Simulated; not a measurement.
# CaSe: B_T against temperature, fitted and tested on a withheld row

The database entry behind the starting cell differs from later determinations by our own check (0.1 to 0.3 % short, probably kX units), so it need not match the best structure at ambient conditions.

System: CaSe, 1 Ca and 1 Se in the cell, space group Fm-3m. Cell as run: a = 4.150, b = 4.150, c = 4.150 Å, angles 60.0, 60.0, 60.0°, 2 atoms. From the study “Quasi-harmonic thermodynamics of CaSe (Fm-3m)”.

Method: DFT PBE+D3(BJ), scalar-relativistic, plane waves, PAW. Settings shared by all rows: cutoff 487.2 eV, 8×8×8 k-mesh, fixed occupations, menu sort level, 4×4×4 q-mesh. The program's warnings: thermal expansion settings.

Quasi-harmonic; a, b, c are the run's own cell vectors.

Results; the value marked ? is withheld:

```csv
temperature (K),B_T (GPa)
0,51.92
50,51.85
100,51.49
150,51.01
200,50.50
250,49.97
298.15,49.45
300,49.43
350,48.89
400,48.34
450,47.78
500,47.22
550,?
600,46.07
650,45.49
700,44.90
750,44.30
800,43.70
```

In doubt: the dispersion correction can have small steps in the geometry for these elements, which bears on fits and elastic values.

What B_T should the row at temperature = 550 K hold? Fit a suitable law to the other rows.

**Law.** Once most modes are excited, both the growth of the volume and the vibrations' own part of the curvature go almost in proportion to T, so B_T is close to a straight line. Only rows from 300 K up are used. In symbols, B_T = c0 + c1 τ, τ = T/100 K, with B_T in GPa.

**Fit.** Least squares on 10 rows: the means are 5.5 for τ and 46.612 for the value; the sums about the means are Sxx = 27.5 and Sxy = -31.53. So c1 = Sxy/Sxx = -1.1465 and c0 = 46.612 − c1 × 5.5 = 52.918.

```csv
temperature (K),τ,computed,fit,computed − fit
300,3,49.43,49.478,-0.048
350,3.5,48.89,48.905,-0.015
400,4,48.34,48.332,0.008
450,4.5,47.78,47.759,0.021
500,5,47.22,47.185,0.035
600,6,46.07,46.039,0.031
650,6.5,45.49,45.466,0.024
700,7,44.90,44.892,0.008
750,7.5,44.30,44.319,-0.019
800,8,43.70,43.746,-0.046
```

The modulus falls by 1.15 GPa for each 100 K, 2.3 % of its value at 300 K.

**Prediction.** At temperature = 550 K, τ = 5.5, so the law predicts 46.612 GPa. The computed value is 46.65 GPa, 0.038 above the prediction (0.1 % of it). The row lies between fitted rows, so this is an interpolation. The miss is 1.3 times the rms residual of the fit, 0.029.

The run (DFPT phonons and thermal expansion, PBE+D3(BJ), CaSe, 2 atoms, k-mesh 8×8×8, cutoff 487.2 eV, q-mesh 4×4×4) took 9.7 min on 4 threads of Arm Neoverse V2, shared host.

[Logs are printed without paths, hosts, clocks, repeated set-up lines and the standing remarks that a program may print on its own settings, such as how far it seeks lower states.]

[Hosts, paths, dates, database ids (printed as entryN), source tags and the programs' standing remarks are cut or masked in the printed files.]

[A step with changed settings may run another functional than the one named; its input shows which.]

[Pressures of single members of a volume series are the stress at the run's cutoff; with an incomplete basis they can lie off −dE/dV of the same runs, and they are not shown converged.]
